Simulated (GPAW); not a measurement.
# How the form of the self-energy moves the gap of WS2 (Tungstenite)

Aim: compare treatments of exchange, screening and correlation for the gap of WS2 (Tungstenite).

Calculated with GPAW 26.7.0; LDA and many-body steps on it, plane waves.

## Step 1: Starting point

It takes space group R3m (No. 160, trigonal). The conventional cell has a = 3.158 Å, b = 3.158 Å, c = 18.490 Å, α = 90.00°, β = 90.00°, γ = 120.00°. Nearest to W lie 6 S at 2.39 to 2.42 Å. Nearest to S lie 3 W at 2.39 Å. S has 3 W at 2.42 Å nearest. Farther neighbours and most contacts between anions are not listed.

As a file:

```cif
data_structure
_symmetry_space_group_name_H-M 'R3m:H'
_symmetry_Int_Tables_number 160
_cell_length_a 3.1580
_cell_length_b 3.1580
_cell_length_c 18.4900
_cell_angle_alpha 90.000
_cell_angle_beta 90.000
_cell_angle_gamma 120.000
_cell_volume 159.70
loop_
_atom_site_label
_atom_site_type_symbol
_atom_site_symmetry_multiplicity
_atom_site_Wyckoff_symbol
_atom_site_fract_x
_atom_site_fract_y
_atom_site_fract_z
_atom_site_occupancy
W1 W 3 a 0.00000 0.00000 0.00000 1
S1 S 3 a 0.66667 0.33333 0.08363 1
S2 S 3 a 0.33333 0.66667 0.24767 1
```

The cell and positions come from the Crystallography Open Database and are kept as given unless a step says otherwise. Spin-orbit coupling is left out unless a step names it.

## Step 2: Empty states on the mesh, 4×4×4 mesh, 73 bands

This step: GPAW 26.7.0; DFT, LDA, plane waves, PAW.

The sums over transitions need many empty states on a uniform mesh; this step solves for them.

The input, run.py:

```python
import json
import numpy as np
from gpaw.mpi import world
from gpaw import GPAW

calc = GPAW('gs.gpw').fixed_density(kpts={'size': (4, 4, 4), 'gamma': True},
    nbands=85,
    convergence={'bands': 73},
    txt='nscf.txt')
calc.write('full.gpw', mode='all')
res = {}
kpts = calc.get_ibz_k_points()
res['kpts'] = kpts
res['eigenvalues'] = [calc.get_eigenvalues(kpt=k) for k in range(len(kpts))]
res['n_electrons'] = calc.get_number_of_electrons()

if world.rank == 0:
    with open('result.json', 'w') as f:
        json.dump(res, f, default=lambda x: x.tolist())
```

Launch:

```bash
$ mpirun -n 4 gpaw python run.py
```

Numbers of over 12 decimals in the logs are rounded to 6 here.

The log of the run:

```text
Diagonalizing LCAO Hamiltonian
Converting LCAO to pw mode
convergence criteria:
- Maximum integral of absolute [eigenst]ate change: 4e-08 eV^2 / valence electron
maximum number of iterations: 100

SCF iterations
|iter     |     time |      energy | eigst |  dens |
|iter:   1|  |             | +3.80 |       |
|iter:   2|  |             | +2.61 |       |
|iter:   3|  |             | +1.45 |       |
[...]
|iter:  11|  |             | -6.28 |       |
|iter:  12|  |             | -7.08 |       |
|iter:  13|  |             | -7.63c|       |
SCF steps: 13
  __  _  _
 | _ |_)|_||  |
 |__||  | ||/\| - 26.7.0

Input parameters:
  mode=PW(ecut=450.000000),
  convergence={'bands': 73},
  gpts=array([32, 32, 32]),
  kpts=MonkhorstPack(size=(4, 4, 4), gamma=True),
  maxiter=100,
  nbands=85,
  occupations=Occupations(name='fermi-dirac', width=0.001, fixmagmom=False),
  parallel={},
  xc=XC(name='LDA')
# Writing to full.gpw (mode='all')
  [... matrices ...]

timing:  # [seconds]
  Total: 0.031  # ━━━━━━━━━━━━━━━━━━━━━━━━━━━━━━━━━━━━━━━━━━━━━━━━━━━━━━━━━━━
```

It took 18 s on 4 MPI ranks of Arm Neoverse V1, shared host; peak memory 0.87 GiB; 73 s of CPU time.

This step gave:

```yaml
gap: 1.290 eV
k_of_the_valence_top: 0.5, 0.5, 0.5
k_of_the_conduction_bottom: 0.25, 0, 0
least_direct_gap: 2.276 eV
k_points_computed: 13
lowest_point_of_the_top_converged_band_above_the_valence_top: 51.5395 eV
```

On this mesh the gap is 1.290 eV.

## Step 3: G0W0, Godby-Needs plasmon pole

Now the one-shot GW correction: screening in the RPA, then the self-energy of the levels asked for.

This step: G0W0 with a vertex from the rALDA kernel on LDA, plane waves, PAW.

The input, run.py:

```python
import json
import numpy as np
from gpaw.mpi import world
from gpaw.response.g0w0 import G0W0

gw = G0W0('full.gpw',
    filename='gw',
    kpts=[0, 2, 12],
    bands=(11, 15),
    ecut=65,
    nbands=63,
    integrate_gamma='WS',
    ppa=True,
    xc='rALDA',
    fxc_mode=None,
    fxc_modes=['GWP', 'GWS', 'GWG'],
    do_GW_too=True)
gw.calculate()
res = {mode: {k: v for k, v in r.items() if k != 'sigma_eskwn'}
       for mode, r in gw.all_results.items()}

if world.rank == 0:
    with open('result.json', 'w') as f:
        json.dump(res, f, default=lambda x: x.tolist())
```

Launch:

```bash
$ mpirun -n 4 gpaw python run.py
```

The log of the run:

```text
Using integrator: PointIntegrator
FrequencyGridDescriptor(from 0.000+0.000j to 0.000+27.211j eV, 2 points)
Nonperiodic BCs:  [False False False]
Using integrator: PointIntegrator
FrequencyGridDescriptor(from 0.000+0.000j to 0.000+27.211j eV, 2 points)
Nonperiodic BCs:  [False False False]
  ___  _ _ _
 |   || | | |
 | | || | | |
 |__ ||_____|
 |___|

BZ k-points: Symmetries present (total): 6

  [... matrices ...]
64 k-points: 4 x 4 x 4 Monkhorst-Pack grid + [1/8,1/8,1/8]
13 k-points in the irreducible part of the Brillouin zone
       k-points in crystal coordinates                weights
   0:     0.00000000    0.00000000    0.00000000          1/64
   1:     0.25000000    0.00000000   -0.25000000          6/64
   2:     0.25000000    0.00000000    0.00000000          6/64
   3:     0.25000000    0.25000000   -0.25000000          6/64
   4:     0.25000000    0.25000000    0.00000000          6/64
   5:     0.25000000    0.25000000    0.25000000          2/64
   6:     0.50000000    0.00000000    0.00000000          3/64
   7:     0.50000000    0.25000000   -0.25000000          6/64
   8:     0.50000000    0.25000000    0.00000000         12/64
   9:     0.50000000    0.25000000    0.25000000          6/64
          ...
  12:     0.50000000    0.50000000    0.50000000          1/64

Distributing spins, k-points and bands (1 x 3 x 4) over 4 processes
Number of blocks: 1

Quasi particle states:
k-points (IBZ indices): [0, 2, 12]
Band range: (11, 15)
  [... matrices ...]
Computational parameters:
Plane wave cut-off: 65 eV
Number of bands: 63
Coulomb cutoff: None
Broadening: 0.1 eV

fxc modes: GW, GWG, GWP, GWS
Kernel: rALDA
Using Godby-Needs plasmon-pole approximation:
  Fitting energy: i*E0, E0 = 1.000 Hartree
Summing all q:

Calculating screened Coulomb potential
No Coulomb truncation
FrequencyGridDescriptor(from 0.000+0.000j to 0.000+27.211j eV, 2 points)
Removing empty qpoint cache files...

Calculating chi0 body with:
    Ground state adapter containing:
    Number of spins: 1
    Number of kpoints: 64
    Number of irreducible kpoints: 13
    Number of completely occupied states: 13
    Number of partially occupied states: 13
    Occupied states memory: 6.5 M / cpu

    Linear response parametrization:
    q_c: [0.0, 0.0, 0.0]
    Number of frequency points: 2
    Planewave cutoff: 65.0
    Number of bands: 63
    Number of planewaves: 69
    Broadening (eta): 1e-06
    comm.size: 4
    kncomm.size: 4
    blockcomm.size: 1

    Memory estimate of potentially large arrays:
        chi0_wGG: 0.145294 M / cpu
Integrating chi0 body.

Symmetries of q_c:
    Direct symmetries (Uq -> q): 6
    Indirect symmetries (TUq -> q): 6
In total 12 allowed symmetries.

  [... matrices ...]
13 groups of equivalent kpoints. 79.6875% reduction.

Integral kind: response function
Integrating chi0 head and wings.

Symmetries of q_c:
    Direct symmetries (Uq -> q): 6
    Indirect symmetries (TUq -> q): 6
In total 12 allowed symmetries.

  [... matrices ...]
13 groups of equivalent kpoints. 79.6875% reduction.

Integral kind: response function wings
Calculating rALDA kernel at 65.0 eV cutoff
q point 0 complete
q point 1 complete
q point 2 complete
q point 3 complete
q point 4 complete
q point 5 complete
[...]
q point 10 complete
q point 11 complete
q point 12 complete

Calculating chi0 body with:
[... the further q-points ...]

Results:
f:      Occupation numbers
eps:     KS-eigenvalues [eV]
vxc:     KS vxc [eV]
exx:     Exact exchange [eV]
sigma:   Self-energies [eV]
dsigma:  Self-energy derivatives
Z:       Renormalization factors
qp:      QP-energies [eV]

k-point 0 (0): (0.000, 0.000, 0.000)                GWP
band       f     eps     vxc     exx   sigma  dsigma       Z      qp
                                                                  GWP
  11   1.000   7.043 -16.497 -18.587   2.253  -0.274   0.785   7.171
  12   1.000   7.345 -17.166 -18.194   1.459  -0.269   0.788   7.684
  13   0.000  10.753 -18.513 -13.691  -3.435  -0.266   0.790  11.849
  14   0.000  10.753 -18.513 -13.691  -3.435  -0.266   0.790  11.849
                                                                  GWS
  11   1.000   7.043 -16.497 -18.587   2.376  -0.243   0.805   7.273
  12   1.000   7.345 -17.166 -18.194   1.621  -0.241   0.806   7.823
[...]
GWG
[...]
GW
[...]
k-point 1 (2): (0.250, 0.000, 0.000)                GWP
band       f     eps     vxc     exx   sigma  dsigma       Z      qp
                                                                  GWP
[...]
GWS
[...]
GWG
[...]
GW
[...]
k-point 2 (12): (0.500, 0.500, 0.500)                GWP
band       f     eps     vxc     exx   sigma  dsigma       Z      qp
                                                                  GWP
[...]
GWS
[...]
GWG
[...]
GW
[...]
12   1.000   8.593 -19.178 -19.481   1.018  -0.258   0.795   9.161
  13   0.000  10.869 -18.679 -13.814  -3.388  -0.256   0.796  12.044
  14   0.000  10.869 -18.679 -13.814  -3.388  -0.256   0.796  12.044
```

Wall time 2.3 min (4 MPI ranks); peak memory 3.7 GiB.

Numbers from this step:

| Item | Value |
| --- | --- |
| gap with the vertex in the polarisability | 1.717 eV |
| gap with the vertex in the self-energy | 1.819 eV |
| gap with the vertex in both | 1.784 eV |
| G0W0 gap on the points computed | 1.756 eV |
| least direct G0W0 gap on the computed points | 2.883 eV |
| Z at the valence top | 0.7948 |
| Z at the conduction bottom | 0.8014 |
| starting gap on the mesh | 1.290 eV |
| k of the valence top | 0.5, 0.5, 0.5 |
| k of the conduction bottom | 0.25, 0, 0 |

The gap on the mesh goes from 1.29 eV to 1.76 eV, a correction of +0.47 eV.

## Step 4: G0W0 with rALDA vertex

Changes to run.py since step 3:

```diff
@@ -9,4 +9,4 @@
     bands=(11, 15),
-    ecut=65,
-    nbands=63,
+    ecut=39,
+    nbands=29,
     integrate_gamma='WS',
@@ -14,5 +14,3 @@
     xc='rALDA',
-    fxc_mode=None,
-    fxc_modes=['GWP', 'GWS', 'GWG'],
-    do_GW_too=True)
+    fxc_mode='GWG')
 gw.calculate()
```

Launch:

```bash
$ mpirun -n 4 gpaw python run.py
```

The log of the run:

```text
Using integrator: PointIntegrator
FrequencyGridDescriptor(from 0.000+0.000j to 0.000+27.211j eV, 2 points)
Nonperiodic BCs:  [False False False]
Using integrator: PointIntegrator
FrequencyGridDescriptor(from 0.000+0.000j to 0.000+27.211j eV, 2 points)
Nonperiodic BCs:  [False False False]
  ___  _ _ _
 |   || | | |
 | | || | | |
 |__ ||_____|
 |___|

BZ k-points: Symmetries present (total): 6

  [... matrices ...]
64 k-points: 4 x 4 x 4 Monkhorst-Pack grid + [1/8,1/8,1/8]
13 k-points in the irreducible part of the Brillouin zone
       k-points in crystal coordinates                weights
   0:     0.00000000    0.00000000    0.00000000          1/64
   1:     0.25000000    0.00000000   -0.25000000          6/64
   2:     0.25000000    0.00000000    0.00000000          6/64
[...]
9:     0.50000000    0.25000000    0.25000000          6/64
          ...
  12:     0.50000000    0.50000000    0.50000000          1/64

Distributing spins, k-points and bands (1 x 3 x 4) over 4 processes
Number of blocks: 1

Quasi particle states:
k-points (IBZ indices): [0, 2, 12]
Band range: (11, 15)
  [... matrices ...]
Computational parameters:
Plane wave cut-off: 39 eV
Number of bands: 29
Coulomb cutoff: None
Broadening: 0.1 eV

fxc modes: GWG
Kernel: rALDA
Using Godby-Needs plasmon-pole approximation:
  Fitting energy: i*E0, E0 = 1.000 Hartree
Summing all q:

Calculating screened Coulomb potential
No Coulomb truncation
FrequencyGridDescriptor(from 0.000+0.000j to 0.000+27.211j eV, 2 points)
Removing empty qpoint cache files...

Calculating chi0 body with:
    Ground state adapter containing:
    Number of spins: 1
    Number of kpoints: 64
    Number of irreducible kpoints: 13
    Number of completely occupied states: 13
[...]
Broadening (eta): 1e-06
    comm.size: 4
    kncomm.size: 4
    blockcomm.size: 1

    Memory estimate of potentially large arrays:
        chi0_wGG: 0.029327 M / cpu
Integrating chi0 body.

Symmetries of q_c:
    Direct symmetries (Uq -> q): 6
    Indirect symmetries (TUq -> q): 6
In total 12 allowed symmetries.

  [... matrices ...]
13 groups of equivalent kpoints. 79.6875% reduction.

Integral kind: response function
Integrating chi0 head and wings.

Symmetries of q_c:
    Direct symmetries (Uq -> q): 6
    Indirect symmetries (TUq -> q): 6
In total 12 allowed symmetries.

  [... matrices ...]
13 groups of equivalent kpoints. 79.6875% reduction.

Integral kind: response function wings
Calculating rALDA kernel at 39.0 eV cutoff
q point 0 complete
q point 1 complete
q point 2 complete
[...]
q point 11 complete
q point 12 complete

Calculating chi0 body with:
[... the further q-points ...]

Results:
f:      Occupation numbers
eps:     KS-eigenvalues [eV]
vxc:     KS vxc [eV]
exx:     Exact exchange [eV]
sigma:   Self-energies [eV]
dsigma:  Self-energy derivatives
Z:       Renormalization factors
qp:      QP-energies [eV]

k-point 0 (0): (0.000, 0.000, 0.000)                GWG
band       f     eps     vxc     exx   sigma  dsigma       Z      qp
                                                                  GWG
  11   1.000   7.043 -16.497 -18.587   2.892  -0.244   0.804   7.688
  12   1.000   7.345 -17.166 -18.194   2.103  -0.246   0.802   8.208
  13   0.000  10.753 -18.513 -13.691  -2.657  -0.238   0.808  12.502
[...]
k-point 1 (2): (0.250, 0.000, 0.000)                GWG
band       f     eps     vxc     exx   sigma  dsigma       Z      qp
                                                                  GWG
[...]
k-point 2 (12): (0.500, 0.500, 0.500)                GWG
band       f     eps     vxc     exx   sigma  dsigma       Z      qp
                                                                  GWG
[...]
13   0.000  10.869 -18.679 -13.814  -2.678  -0.240   0.806  12.632
  14   0.000  10.869 -18.679 -13.814  -2.677  -0.240   0.806  12.633
```

The job ended after 41 s (4 MPI ranks; peak memory 2 GiB; 2.8 min of CPU time).

This step gave:

| Quantity | Value |
| --- | --- |
| quasiparticle gap on the points computed | 1.773 eV |
| least direct quasiparticle gap on the computed points | 2.939 eV |
| Z at the valence top | 0.8024 |
| Z at the conduction bottom | 0.8103 |
| starting gap on the mesh | 1.290 eV |
| k of the valence top | 0.5, 0.5, 0.5 |
| k of the conduction bottom | 0.25, 0, 0 |

Against G0W0 in GPAW (4×4×4 mesh, 63 bands, screening to 65 eV, Godby-Needs plasmon pole), the gap moves by +0.017 eV.

## Step 5: The runs together

Times are wall times on 4 MPI ranks of Arm Neoverse V1, shared host, good to a factor of about two.

| run | mesh | bands | screening cutoff (eV) | DFT gap (eV) | gap on the mesh (eV) | direct (eV) | time |
| --- | --- | --- | --- | --- | --- | --- | --- |
| G0W0, Godby-Needs plasmon pole | 4×4×4 | 63 | 65 | 1.290 | 1.756 | 2.883 | 2.3 min |
| G0W0 with rALDA vertex | 4×4×4 | 29 | 39 | 1.290 | 1.773 | 2.939 | 41 s |

## Step 6: Summary of results

- G0W0, Godby-Needs plasmon pole: 1.756 eV
- G0W0 with rALDA vertex: 1.773 eV
- known limits: not at the basis limit; no spin-orbit coupling

In words: G0W0 with rALDA vertex: +0.017 eV against G0W0, Godby-Needs plasmon pole, at other bands or cutoff, so not like for like. With the rALDA kernel as a vertex the gap is 1.72 eV (in the polarisability), 1.82 eV (in the self-energy) and 1.78 eV (in both), against 1.76 eV without. Bands and cutoff are finite, so the gap is not at the basis limit. The miss can reach some tenths of an eV and take either sign; the mesh is an error of its own. These stock PAW sets were not made for GW; the filled d or f shell of W lies in the frozen core, which bears on start and correction. In the G0W0 runs levels were corrected at 3 k points alone, so a gap called «on the mesh» is the least over those, and an edge elsewhere would be missed. Mesh or cutoff lie under what a gap needs, so these runs test behaviour and cost; their gaps are not to be quoted. The many-body steps are scalar-relativistic: spin-orbit coupling is not in them.

[Paths, hosts, dates, memory and timing lines, banners, echoed tables and standing remarks are left out of the program output.]

[Logs are printed without paths, hosts, clocks, repeated set-up lines and the standing remarks that a program may print on its own settings, such as how far it seeks lower states.]

[Runs of the session that timed out or met a known fault of the program may be left out.]

[Hosts, paths, dates, database ids (printed as entryN), source tags and the programs' standing remarks are cut or masked in the printed files.]
